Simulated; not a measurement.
# V_O in AcClO (P4/nmm), charge +2

How does the lattice of AcClO (P4/nmm) respond to V_O at charge +2, and which states lie at the filling edge? The model is a cell of 48 host atoms with 1 O taken out.

Calculated with an electronic-structure code; plane-wave PAW DFT, PBEsol and HSE06; relaxation and single points of a defect supercell at fixed charge in a uniform background.

**1. The structure**

The cell holds 47 atoms: 16 Ac, 16 Cl and 15 O. Its edges and angles: a = 8.418 Å, b = 8.418 Å, c = 14.076 Å, α = 90.0°, β = 90.0°, γ = 90.0°. It derives from AcClO (space group P4/nmm). Nearest the centre at fractional (0.500, 0.500, 0.500): Ac25 at 2.45 Å, Ac37 at 2.45 Å, Ac44 at 2.45 Å, Ac20 at 2.45 Å, O36 at 2.98 Å, O47 at 2.98 Å, O12 at 2.98 Å, O24 at 2.98 Å. The cell carries charge +2.

As a file:

```xyz
47
Lattice="8.4178 0.0000 0.0000 0.0000 8.4178 0.0000 0.0000 0.0000 14.0759" Properties=species:S:1:pos:R:3 pbc="T T T"
Ac    0.0000    2.1044    5.7742
Ac    2.1044    0.0000    1.2638
Cl    2.1044    0.0000    4.4442
Cl    0.0000    2.1044    2.5938
O     0.0000    0.0000    0.0000
O     2.1044    2.1044    0.0000
Ac    0.0000    2.1044   12.8121
Ac    2.1044    0.0000    8.3017
Cl    2.1044    0.0000   11.4822
Cl    0.0000    2.1044    9.6317
O     0.0000    0.0000    7.0380
O     2.1044    2.1044    7.0380
Ac    0.0000    6.3133    5.7742
Ac    2.1044    4.2089    1.2638
Cl    2.1044    4.2089    4.4442
Cl    0.0000    6.3133    2.5938
O     0.0000    4.2089    0.0000
O     2.1044    6.3133    0.0000
Ac    0.0000    6.3133   12.8121
Ac    2.1044    4.2089    8.3017
Cl    2.1044    4.2089   11.4822
Cl    0.0000    6.3133    9.6317
O     0.0000    4.2089    7.0380
O     2.1044    6.3133    7.0380
Ac    4.2089    2.1044    5.7742
Ac    6.3133    0.0000    1.2638
Cl    6.3133    0.0000    4.4442
Cl    4.2089    2.1044    2.5938
O     4.2089    0.0000    0.0000
O     6.3133    2.1044    0.0000
Ac    4.2089    2.1044   12.8121
Ac    6.3133    0.0000    8.3017
Cl    6.3133    0.0000   11.4822
Cl    4.2089    2.1044    9.6317
O     4.2089    0.0000    7.0380
O     6.3133    2.1044    7.0380
Ac    4.2089    6.3133    5.7742
Ac    6.3133    4.2089    1.2638
Cl    6.3133    4.2089    4.4442
Cl    4.2089    6.3133    2.5938
O     4.2089    4.2089    0.0000
O     6.3133    6.3133    0.0000
Ac    4.2089    6.3133   12.8121
Ac    6.3133    4.2089    8.3017
Cl    6.3133    4.2089   11.4822
Cl    4.2089    6.3133    9.6317
O     6.3133    6.3133    7.0380
```

Known beforehand: the electronic dielectric constant, (4.22, 4.22, 4.09), and the static one, (15.22, 15.22, 10.58), computed on the host (DFPT, PBEsol).

The cell's shortest repeat is 8.4 Å.

**2. Geometry, PBEsol**

Random displacements of about 0.05 Å break the site symmetry at the start, so that the relaxation can reach a distorted minimum if there is one. Forces are taken at one point at (¼, ¼, ¼). The cell holds 2 electrons fewer than the neutral one, with a uniform background that keeps it neutral on the whole.

qp2.relax/input.yaml reads:

```yaml
crystal:
  lattice:
    - [4.20889852, 0.0, 0.0]
    - [0.0, 4.20889852, 0.0]
    - [0.0, 0.0, 7.03795424]
  atoms:
    - { symbol: Ac, position: [0.0, 0.5, 0.820434] }
    - { symbol: Ac, position: [0.5, 0.0, 0.179566] }
    - { symbol: Cl, position: [0.5, 0.0, 0.631462] }
    - { symbol: Cl, position: [0.0, 0.5, 0.368538] }
    - { symbol: O, position: [0.0, 0.0, 0.0] }
    - { symbol: O, position: [0.5, 0.5, 0.0] }
  supercell: [2, 2, 2]
  defects: [{ vacancy: 46 }]
total_charge: 2
basis:
  ecutwfc: 420
  xc_grid: 2
hamiltonian:
  xc: pbesol
  pseudopotentials:
    kind: paw
    paw: { Cl: "soft_1/Cl.paw", O: "soft_1/O.paw" }
    xc_functional: pbe
kpoints:
  mp_grid: { grid: [1, 1, 1], shift: [0.25, 0.25, 0.25] }
scf:
  occupations: { method: fixed }
  max_iter: 80
output:
  forces: true
  charged_corrections:
    epsilon: [4.22, 4.22, 4.09]
    static_epsilon: [15.22, 15.22, 10.58]
    defect_position: [0.5, 0.5, 0.5]
relax:
  f_tol: 0.02
  max_steps: 60
  random_displacement: { amplitude: 0.05, seed: 858 }
checkpoint:
  write: "../qp2.relax.run"
  compress: false
  write_wavefunctions: true
  write_every: 100000
```

Command:

```
$ dft run input.yaml --threads 4 --pin off --max-ram 17899MiB --backend cpu --events-out ev --progress --plain --runs-dir out
```

Numbers of over 12 decimals in the logs are rounded to 6 here.

What it wrote:

```text
[... repeated set-up lines and file paths are left out, and long positions are rounded to six places ...]
Warning: basis.ecutwfc = 420 eV is below the records' recommended 590 eV, and the density's cutoff is lower with it unless basis.ecutrho_ratio is high enough to keep the records' density cutoff: compare with a run at a higher cutoff
Engine: dft, aarch64-unknown-linux-gnu
Pseudopotentials: kind: paw
Pseudopotential: Ac, paw, valence charge 21, recommended cutoff 590 eV (normal), Ac.paw
Pseudopotential: Cl, paw, valence charge 7, recommended cutoff 420 eV (normal), soft_1/Cl.paw
Pseudopotential: O, paw, valence charge 6, recommended cutoff 420 eV (normal), soft_1/O.paw
Functional definition: PBEsol
  exchange = pbesol_x
  correlation = pbesol_c
Crystal: 47 atoms, lattice volume = 997.409 Å³
Basis set: ecut = 420 eV, 19475 PW (Γ), exchange–correlation on 128×128×216 points (8 copies of the dense FFT grid, shifted against one another)
Bands: 322, of which v1, the nominal top of the filled ones, is band 268 counted from 1 (267 counted from 0)
Symmetry: 1 space group operations
k-points: 1
Non-local potential: Ac, projectors of the file, l = 0: 3, l = 1: 3, l = 2: 3, l = 3: 3
Non-local potential: Cl, projectors of the file, l = 0: 2, l = 1: 2, l = 2: 1
Non-local potential: O, projectors of the file, l = 0: 2, l = 1: 2, l = 2: 1
PAW form: soft (Blöchl's): semilocal exchange-correlation on the pseudo side does not see the compensation charge
PAW frozen core: Ac, regenerated for the run's functional, and the local potential with it (the file was generated under x = pbe(κ = 0.804, μ = 0.219515), c = pbe(β = 0.066725))
PAW frozen core: Cl, regenerated for the run's functional, and the local potential with it (the file was generated under x = pbe(κ = 0.804, μ = 0.219515), c = pbe(β = 0.066725))
PAW frozen core: O, regenerated for the run's functional, and the local potential with it (the file was generated under x = pbe(κ = 0.804, μ = 0.219515), c = pbe(β = 0.066725))
PAW one-centre angular grid: Ac, 590 points (default); XC on 64 Gauss nodes
PAW one-centre angular grid: Cl, 110 points (default); XC on 64 Gauss nodes
PAW one-centre angular grid: O, 110 points (default); XC on 64 Gauss nodes
Initial density: superposition of atomic densities (chi_scale 0.1, normalization cell, long waves kept (reshape's long-wave potential 0.43 eV rms))
Initial wavefunctions: pseudopotential atomic-orbital guess
Functional: x = pbesol(κ = 0.804, μ = 0.123457), c = pbesol(β = 0.046)
SCF iter   1: F=—  HF=-279302.558494 eV  |F-HF|=—  |Δ(HF+E_count)|=         —  Δρ=8.19e-2  dr2=2.06e2  ethr=3.10e-3  ⟨swp⟩=7.0  Hψ=990  notcnv=0  defer=51
preconditioner: auto → Resta (q_TF=auto, 2.460 Å⁻¹)  ε∞=4.1  [insulator: Δε(μ)=0.154 eV  Ē_g=12.465 eV  n_scr=262 (ndim 8)  ℏωp=21.8 eV  f_vac=0.006  ε∞_Penn≈4.1]
SCF iter   2: F=—  HF=-279259.249136 eV  |F-HF|=—  |Δ(HF+E_count)|=    4.33e1  Δρ=2.84e-2  dr2=2.29e1  ethr=3.10e-3  ⟨swp⟩=6.0  Hψ=690  notcnv=0  defer=51
SCF iter   3: F=—  HF=-279252.592065 eV  |F-HF|=—  |Δ(HF+E_count)|=    6.66e0  Δρ=1.63e-2  dr2=5.71e0  ethr=3.10e-3  ⟨swp⟩=4.0  Hψ=553  notcnv=0  defer=50
SCF iter   4: F=—  HF=-279250.569902 eV  |F-HF|=—  |Δ(HF+E_count)|=    2.02e0  Δρ=8.36e-3  dr2=7.95e-1  ethr=1.07e-3  ⟨swp⟩=3.0  Hψ=429  notcnv=0  defer=52
SCF iter   5: F=—  HF=-279250.465226 eV  |F-HF|=—  |Δ(HF+E_count)|=   1.05e-1  Δρ=4.70e-3  dr2=1.89e-1  ethr=1.48e-4  ⟨swp⟩=3.0  Hψ=526  notcnv=0  defer=52
SCF iter   6: F=—  HF=-279250.449903 eV  |F-HF|=—  |Δ(HF+E_count)|=   1.53e-2  Δρ=1.04e-3  dr2=1.18e-2  ethr=3.52e-5  ⟨swp⟩=3.0  Hψ=439  notcnv=0  defer=52
SCF iter   7: F=—  HF=-279250.454567 eV  |F-HF|=—  |Δ(HF+E_count)|=   4.66e-3  Δρ=4.16e-4  dr2=1.68e-3  ethr=2.19e-6  ⟨swp⟩=3.0  Hψ=442  notcnv=0  defer=52
SCF iter   8: F=—  HF=-279250.454683 eV  |F-HF|=—  |Δ(HF+E_count)|=   1.16e-4  Δρ=2.12e-4  dr2=4.68e-4  ethr=3.14e-7  ⟨swp⟩=2.0  Hψ=492  notcnv=0  defer=52
SCF iter   9: F=—  HF=-279250.454719 eV  |F-HF|=—  |Δ(HF+E_count)|=   3.58e-5  Δρ=4.68e-5  dr2=3.47e-5  ethr=8.74e-8  ⟨swp⟩=2.0  Hψ=440  notcnv=0  defer=52
SCF iter  10: F=-279250.454742 eV  HF=-279250.454744 eV  |F-HF|=1.86e-6  |Δ(HF+E_count)|=   2.54e-5  Δρ=2.25e-5  dr2=5.42e-6  ethr=1.87e-9  ⟨swp⟩=4.0  Hψ=1050  notcnv=0
SCF 1 converged in 10 iterations: F = -279250.454742 eV  dr2 = 5.42e-6
  greatest PAW one-centre occupation: 0.994 electrons in one spin orbital (limit 2), on the Ac atom at site 36 (counted from 0), in its partial waves of l = 2
relax step   1: F+E_penalty+E_count = -279250.45474223 eV  Δ(F+E_penalty+E_count) = +0.000e0 eV  max|allowed force component| = 2.603e0 eV/Å  Δτ_max = 0.0000 Å  (10 SCF iters, dr2 threshold 1.00e-5 eV, accepted)
[... the SCF cycles and remarks between the steps are left out from here to the last step ...]
relax step   2: F+E_penalty+E_count = -279252.41502387 eV  Δ(F+E_penalty+E_count) = -1.960e0 eV  max|allowed force component| = 4.001e-1 eV/Å  Δτ_max = 0.1991 Å  (7 SCF iters, dr2 threshold 1.00e-4 eV, accepted)
relax step   3: F+E_penalty+E_count = -279252.68743719 eV  Δ(F+E_penalty+E_count) = -2.724e-1 eV  max|allowed force component| = 2.446e-1 eV/Å  Δτ_max = 0.1882 Å  (7 SCF iters, dr2 threshold 1.00e-5 eV, accepted)
relax step   4: F+E_penalty+E_count = -279252.70927404 eV  Δ(F+E_penalty+E_count) = -2.184e-2 eV  max|allowed force component| = 4.845e-2 eV/Å  Δτ_max = 0.0346 Å  (6 SCF iters, dr2 threshold 3.74e-6 eV, accepted)
SCF iter   1: F=—  HF=-279252.710671 eV  |F-HF|=—  |Δ(HF+E_count)|=         —  Δρ=3.05e-4  dr2=9.28e-4  ethr=1.43e-6  ⟨swp⟩=6.0  Hψ=800  notcnv=0  defer=52
SCF iter   2: F=—  HF=-279252.710506 eV  |F-HF|=—  |Δ(HF+E_count)|=   1.65e-4  Δρ=1.45e-4  dr2=1.46e-4  ethr=1.73e-7  ⟨swp⟩=2.0  Hψ=620  notcnv=0  defer=52
SCF iter   3: F=—  HF=-279252.710472 eV  |F-HF|=—  |Δ(HF+E_count)|=   3.49e-5  Δρ=7.35e-5  dr2=4.12e-5  ethr=2.72e-8  ⟨swp⟩=2.0  Hψ=538  notcnv=0  defer=51
SCF iter   4: F=—  HF=-279252.710234 eV  |F-HF|=—  |Δ(HF+E_count)|=   2.37e-4  Δρ=1.75e-5  dr2=1.90e-6  ethr=7.69e-9  ⟨swp⟩=2.0  Hψ=444  notcnv=0  defer=46
SCF iter   5: F=—  HF=-279252.710234 eV  |F-HF|=—  |Δ(HF+E_count)|=   1.52e-7  Δρ=4.26e-6  dr2=1.64e-7  ethr=3.54e-10  ⟨swp⟩=2.0  Hψ=538  notcnv=0  defer=46
SCF iter   6: F=-279252.710234 eV  HF=-279252.710234 eV  |F-HF|=4.94e-8  |Δ(HF+E_count)|=   2.63e-8  Δρ=3.09e-6  dr2=7.89e-8  ethr=1.87e-11  ⟨swp⟩=4.0  Hψ=954  notcnv=0
SCF 5 converged in 6 iterations: F = -279252.710234 eV  dr2 = 7.89e-8
relax step   5: F+E_penalty+E_count = -279252.71023444 eV  Δ(F+E_penalty+E_count) = -9.604e-4 eV  max|allowed force component| = 4.945e-3 eV/Å  Δτ_max = 0.0069 Å  (6 SCF iters, accepted)
NSCF: frozen V_eff on 1 k-points
the band table was solved once a step of the walk had ended and its energy, with any forces and stress, was formed, with the checks that follow a solve (1555 applications of the Hamiltonian). They found nothing against the state; [...]
SCF converged after 6 iterations
Free energy (F): -279252.710234 eV
Harris-Foulkes:  -279252.710234 eV  (|F-HF|=4.94e-8)
Internal energy: -279252.710234 eV  (E = F + TS)
E sigma→0 (E₀):  -279252.710234 eV
Fermi energy:    9.618053 eV
--- Per-component energies (eV) ---
  E_band       = -9664.734097
  E_kinetic    = 11348.381616
  E_local      = -66225.964821  (includes V_loc(G=0)·N_el)
  E_nonlocal   = 11452.634233
  E_hartree    = 24134.794423
  E_xc         = -12602.071826
  E_vxc        = -6823.687654  (∫ρ·V_xc dr)
  E_paw        = -196274.967488  (= ΣΔE_a)
  E_vpaw       = -7686.896570  (= ΣTr[D̂ρ^β])
  E_aug_tail   = 1.214862  (compensation charges beyond the density's cutoff)
  E_ewald      = -51092.320410
  E_core_change = 5.589176  (= ΣΔE_core)
  E_smearing   = -0.000000  (= −TS)
  E_closure    = -0.000000  (closes the sum)
  E_deformation_potential = 37.192003  (in the stress; not in F)
  Σ components = -279252.710234   (vs F -279252.710234, Δ=0.00e0)
--- Forces (eV/Å), atoms counted from 1 ---
  atom   1  Ac     0.00164197    -0.00311322     0.00260628
  atom   2  Ac    -0.00102953    -0.00014439    -0.00019381
  [... 9 atoms left out ...]
  atom  12  O      0.00194915     0.00235865    -0.00007484
  [... 2 atoms left out ...]
  atom  15  Cl     0.00108653    -0.00056585    -0.00494515
  [... 4 atoms left out ...]
  atom  20  Ac     0.00172402    -0.00073594     0.00407454
  [... 3 atoms left out ...]
  atom  24  O      0.00345998    -0.00330064     0.00008265
  atom  25  Ac    -0.00045063     0.00194615    -0.00484742
  [... 10 atoms left out ...]
  atom  36  O     -0.00316929     0.00292313     0.00025785
  atom  37  Ac     0.00053837    -0.00139101    -0.00382990
  [... 1 atom left out ...]
  atom  39  Cl    -0.00127672     0.00048843    -0.00446718
  [... 4 atoms left out ...]
  atom  44  Ac    -0.00178279     0.00023219     0.00398476
  [... 2 atoms left out ...]
  atom  47  O     -0.00176728    -0.00169298     0.00059639
  max |Σ_I F_I| component: 2.45e-6 eV/Å
--- Charged-cell corrections in eV (Makov–Payne, q = +2.000 e, ε = [15.220, 15.220, 10.580]) ---
  F (periodic)     = -279252.710234  (uncorrected; the corrections below are reported, never added to it)
  E_corr1          = +0.485291  (monopole, q²α_M/2ε̄L, of the cell on which ε is isotropic)
  F Makov-Payne    = -279252.224943  (F + E_corr1; no measured alignment; for a localised charge, not one spread in a band: unchecked)
  no potential alignment in this run, which stands beside a crystal: run the host's input off dft write-host-input, and read the two finished runs by dft place-levels (neither reads a slab, a wire or a sheet, whose cell leaves a vacuum)
--- Band table (eV) ---
  k-point 0: bands = ["-62.1317", "-62.1315", "-62.1313", "-62.1311", [... 314 left out ...] "16.5861", "16.6112", "16.6474", "16.6758"]
--- Relaxed structure (5 steps of the walk, 5 accepted, 0 SCFs on fresh bases) ---
  F+E_penalty+E_count = -279252.71023444 eV   max|allowed force component| = 4.945e-3 eV/Å
  atoms:
    - { symbol: Ac, position: [-0.000492, 0.251960, 0.411103] }
    - { symbol: Ac, position: [0.249692, -0.000468, 0.088782] }
    [... 9 atoms left out ...]
    - { symbol: O, position: [0.260608, 0.260625, 0.500069] }
    [... 2 atoms left out ...]
    - { symbol: Cl, position: [0.266398, 0.499414, 0.324796] }
    [... 4 atoms left out ...]
    - { symbol: Ac, position: [0.233825, 0.499538, 0.599581] }
    [... 3 atoms left out ...]
    - { symbol: O, position: [0.260308, 0.738691, 0.500061] }
    - { symbol: Ac, position: [0.499536, 0.233853, 0.400546] }
    [... 10 atoms left out ...]
    - { symbol: O, position: [0.738649, 0.260353, 0.500063] }
    - { symbol: Ac, position: [0.499462, 0.765174, 0.400530] }
    [... 1 atom left out ...]
    - { symbol: Cl, position: [0.732599, 0.499597, 0.324779] }
    [... 4 atoms left out ...]
    - { symbol: Ac, position: [0.765143, 0.499464, 0.599582] }
    [... 2 atoms left out ...]
    - { symbol: O, position: [0.738355, 0.738376, 0.500050] }
```

The job ended after 1.7 min (4 threads of Arm Neoverse V1, shared host; peak memory 2.7 GiB; 6.6 min of CPU time).

Relaxation path:

```csv
step,energy less that of the first step (eV),largest force component (eV/Å)
1,0.0000,2.6025
2,-1.9603,0.4001
3,-2.2327,0.2446
4,-2.2545,0.0484
5,-2.2555,0.0049
```

The atoms that moved most (Å, from the sites as typed, ahead of the random displacement, the mean shift of all atoms taken out):

```csv
atom,dx,dy,dz,length
Cl15,0.142,-0.001,0.127,0.191
Cl46,0.001,-0.142,-0.127,0.190
Cl39,-0.142,0.001,0.127,0.190
Cl34,-0.001,0.142,-0.127,0.190
Ac37,0.000,0.132,-0.137,0.190
Ac20,-0.132,0.000,0.137,0.190
Ac44,0.132,0.000,0.137,0.190
Ac25,0.000,-0.132,-0.137,0.190
```

The largest force component ends at 0.0049 eV/Å, within the tolerance of 0.02 eV/Å. The energy fell by 2.26 eV, counted from the randomly displaced start.

The atoms nearest to the centre after the run:

```csv
atom,distance (Å)
Ac37,2.635
Ac44,2.636
Ac25,2.642
Ac20,2.643
O47,2.838
O36,2.847
O24,2.847
O12,2.850
```

(Part 1 of 2 ends here.)

[Logs are printed without paths, hosts, clocks, repeated set-up lines and the standing remarks that a program may print on its own settings, such as how far it seeks lower states.]

[Hosts, paths, dates, database ids (printed as entryN), source tags and the programs' standing remarks are cut or masked in the printed files.]

[A defect's name tells the site on which it was built; relaxed atoms can leave that site.]

[For some hosts the program warned that the k-mesh of the response run may be too coarse for force constants and the static dielectric constant; such warnings are not shown here.]
